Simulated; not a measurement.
**GaN (P6_3mc): G0W0 on DFT+U starts**

Aim: G0W0 for GaN (P6_3mc) as the U on Ga d of the start is raised.

Calculated with an electronic-structure code; G0W0 on a series of starts, plane waves, PAW.

This is a report of a sequence of runs, with most program output left out.

The database entry behind the starting cell has ideal inner coordinates that were not refined, so it need not match the best structure at ambient conditions.

### 1. The structure

Symmetry: P6_3mc, No. 186, hexagonal system. The conventional cell has a = 3.190 Å, b = 3.190 Å, c = 5.189 Å, α = 90.00°, β = 90.00°, γ = 120.00°. Ga has 4 N at 1.95 Å nearest. Nearest to N lie 4 Ga at 1.95 Å. Farther neighbours and most contacts between anions are not listed.

The cell and positions come from the Crystallography Open Database and are kept as given unless a step says otherwise.

### 2. Start PBE

Now the one-shot GW correction: screening in the RPA, then the self-energy of the levels asked for. This step takes PAW set soft_1 files.

This step: G0W0 on PBE, plane waves, PAW; PAW set soft_1.

File input.yaml:

```yaml
crystal:
  lattice:
    - [3.19, 0.0, 0.0]
    - [-1.595, 2.7626210381, 0.0]
    - [0.0, 0.0, 5.189]
  atoms:
    - { symbol: Ga, position: [0.6666666667, 0.3333333333, 0.0] }
    - { symbol: Ga, position: [0.3333333333, 0.6666666667, 0.5] }
    - { symbol: "N", position: [0.6666666667, 0.3333333333, 0.375] }
    - { symbol: "N", position: [0.3333333333, 0.6666666667, 0.875] }
kpoints:
  mp_grid: { grid: [9, 9, 4] }
hamiltonian:
  xc: pbe
  pseudopotentials: { kind: paw, paw: { folder: soft_1 } }
scf:
  occupations: { method: fixed }
gw:
  n_empty_bands: 190
  ecut_chi: 150.0
  qp_bands: [v2, c2]
  qp_kpoints: band_edges
  screening: { model: contour_deformation }
```

Launch:

```console
$ dft run input.yaml --threads 4 --pin off --max-ram 138240MiB --backend cuda --events-out ev --progress --plain --runs-dir out --devices 1 --max-vram 26GiB
```

Elapsed: 28 s, on 1 × NVIDIA H100 80GB HBM3 (shared by 3 runs) with 4 threads of AMD EPYC 7R13 (Zen 3), shared host; peak memory 1.4 GiB.

This step gave:

```
bands summed                                 : 208
RPA ε∞ on this mesh (eigenvalues)            : 5.614, 5.614, 5.813
plane waves in the screening matrix          : 197
q-points in the mesh                         : 324
G0W0 gap on the mesh                         : 3.041 eV
k of the valence top                         : 0, 0, 0
k of the conduction bottom                   : 0, 0, 0
starting gap on the mesh                     : 1.891 eV
Z at the valence top                         : 0.7723
Z at the conduction bottom                   : 0.8078
least direct G0W0 gap on the computed points : 3.041 eV
```

The gap on the mesh goes from 1.89 eV to 3.04 eV, a correction of +1.15 eV. Between the two edge states, bare exchange in place of the xc potential would open the gap by 7.69 eV, and correlation takes back 6.54 eV.

### 3. Start PBE+U(Ga-d,2)

A Hubbard term shifts the chosen shell in the start, and with it the screening and the orbitals.

This step: G0W0 on PBE+U, plane waves, PAW; PAW set soft_1.

input.yaml: that of step 2 with these lines changed.

```diff
@@ -14,2 +14,5 @@
   xc: pbe
+  hubbard:
+    projectors: ortho-atomic
+    sites: [{ species: Ga, l: d, u_eff: 2.0 }]
   pseudopotentials: { kind: paw, paw: { folder: soft_1 } }
```

It took 27 s on 1 × NVIDIA H100 80GB HBM3 (shared by 3 runs) with 4 threads; peak memory 1.5 GiB; 57 s of CPU time.

Numbers from this step:

```
bands summed                                 : 208
RPA ε∞ on this mesh (eigenvalues)            : 5.587, 5.587, 5.785
plane waves in the screening matrix          : 197
q-points in the mesh                         : 324
G0W0 gap on the mesh                         : 3.046 eV
k of the valence top                         : 0, 0, 0
k of the conduction bottom                   : 0, 0, 0
starting gap on the mesh                     : 1.913 eV
Z at the valence top                         : 0.7724
Z at the conduction bottom                   : 0.8081
least direct G0W0 gap on the computed points : 3.046 eV
```

Against the run with 9×9×4 mesh, 190 empty bands, screening to 150 eV, PAW set soft_1 files on PBE, the gap moves by +0.006 eV, while the start moved by +0.02 eV.

### 4. Start PBE+U(Ga-d,3)

input.yaml: that of step 3 with these lines changed.

```diff
@@ -16,3 +16,3 @@
     projectors: ortho-atomic
-    sites: [{ species: Ga, l: d, u_eff: 2.0 }]
+    sites: [{ species: Ga, l: d, u_eff: 3.0 }]
   pseudopotentials: { kind: paw, paw: { folder: soft_1 } }
```

Wall time 33 s (1 × NVIDIA H100 80GB HBM3 (shared by 3 runs) with 4 threads); peak memory 1.5 GiB.

Numbers from this step:

* bands summed: 208
* RPA ε∞ on this mesh (eigenvalues): 5.575, 5.575, 5.772
* plane waves in the screening matrix: 197
* G0W0 gap on the mesh: 3.050 eV
* k of the valence top: 0, 0, 0
* k of the conduction bottom: 0, 0, 0
* starting gap on the mesh: 1.923 eV
* least direct G0W0 gap on the computed points: 3.050 eV

Against the run with 9×9×4 mesh, 190 empty bands, screening to 150 eV, PAW set soft_1 files on PBE+U(Ga-d,2), the gap moves by +0.004 eV.

### 5. Start PBE+U(Ga-d,5)

input.yaml: that of step 4 with these lines changed.

```diff
@@ -16,3 +16,3 @@
     projectors: ortho-atomic
-    sites: [{ species: Ga, l: d, u_eff: 3.0 }]
+    sites: [{ species: Ga, l: d, u_eff: 5.0 }]
   pseudopotentials: { kind: paw, paw: { folder: soft_1 } }
```

Elapsed: 34 s, on 1 × NVIDIA H100 80GB HBM3 (shared by 3 runs) with 4 threads; peak memory 1.5 GiB; 64 s of CPU time.

Numbers from this step:

| Property | Result |
| --- | --- |
| bands summed | 208 |
| RPA ε∞ on this mesh (eigenvalues) | 5.554, 5.554, 5.749 |
| plane waves in the screening matrix | 197 |
| G0W0 gap on the mesh | 3.058 eV |
| k of the valence top | 0, 0, 0 |
| k of the conduction bottom | 0, 0, 0 |
| starting gap on the mesh | 1.942 eV |
| least direct G0W0 gap on the computed points | 3.058 eV |

Against the run with 9×9×4 mesh, 190 empty bands, screening to 150 eV, PAW set soft_1 files on PBE+U(Ga-d,3), the gap moves by +0.008 eV.

### 6. The series

All with 9×9×4 mesh, 190 empty bands, screening to 150 eV, PAW set soft_1 files. Times are wall times on 1 × NVIDIA H100 80GB HBM3 (shared by 3 runs) with 4 threads of AMD EPYC 7R13 (Zen 3), shared host, good to a factor of about two.

| U on Ga d (eV) | starting gap (eV) | G0W0 gap (eV) | shift (eV) | mean RPA ε∞ | time |
| --- | --- | --- | --- | --- | --- |
| 0 | 1.89 | 3.04 | +1.15 | 5.68 | 28 s |
| 2 | 1.91 | 3.05 | +1.13 | 5.65 | 27 s |
| 3 | 1.92 | 3.05 | +1.13 | 5.64 | 33 s |
| 5 | 1.94 | 3.06 | +1.12 | 5.62 | 34 s |

### 7. Outcome

| Quantity | Value |
| --- | --- |
| PBE | start 1.89 eV, G0W0 3.04 eV |
| PBE+U(Ga-d,2) | start 1.91 eV, G0W0 3.05 eV |
| PBE+U(Ga-d,3) | start 1.92 eV, G0W0 3.05 eV |
| PBE+U(Ga-d,5) | start 1.94 eV, G0W0 3.06 eV |
| known limits | not at the basis limit; no spin-orbit coupling |

From 0 to 5 eV the starting gap changes by +0.05 eV and the G0W0 gap by +0.02 eV, while the mean ε∞ goes from 5.68 to 5.62. The correction stays positive over the whole series, so no start here reproduces itself. Bands and cutoff are finite, so the gap is not at the basis limit. The miss can reach some tenths of an eV and take either sign; the mesh is an error of its own. The many-body steps are scalar-relativistic: spin-orbit coupling is not in them.

[Paths, hosts, dates, memory and timing lines, banners, echoed tables and standing remarks are left out of the program output.]

[Logs are printed without paths, hosts, clocks, repeated set-up lines and the standing remarks that a program may print on its own settings, such as how far it seeks lower states.]

[Runs of the session that timed out or met a known fault of the program may be left out.]

[Cells called generated may have been cut or substituted from an entry of the Crystallography Open Database or the Materials Project.]

[Hosts, paths, dates, database ids (printed as entryN), source tags and the programs' standing remarks are cut or masked in the printed files.]
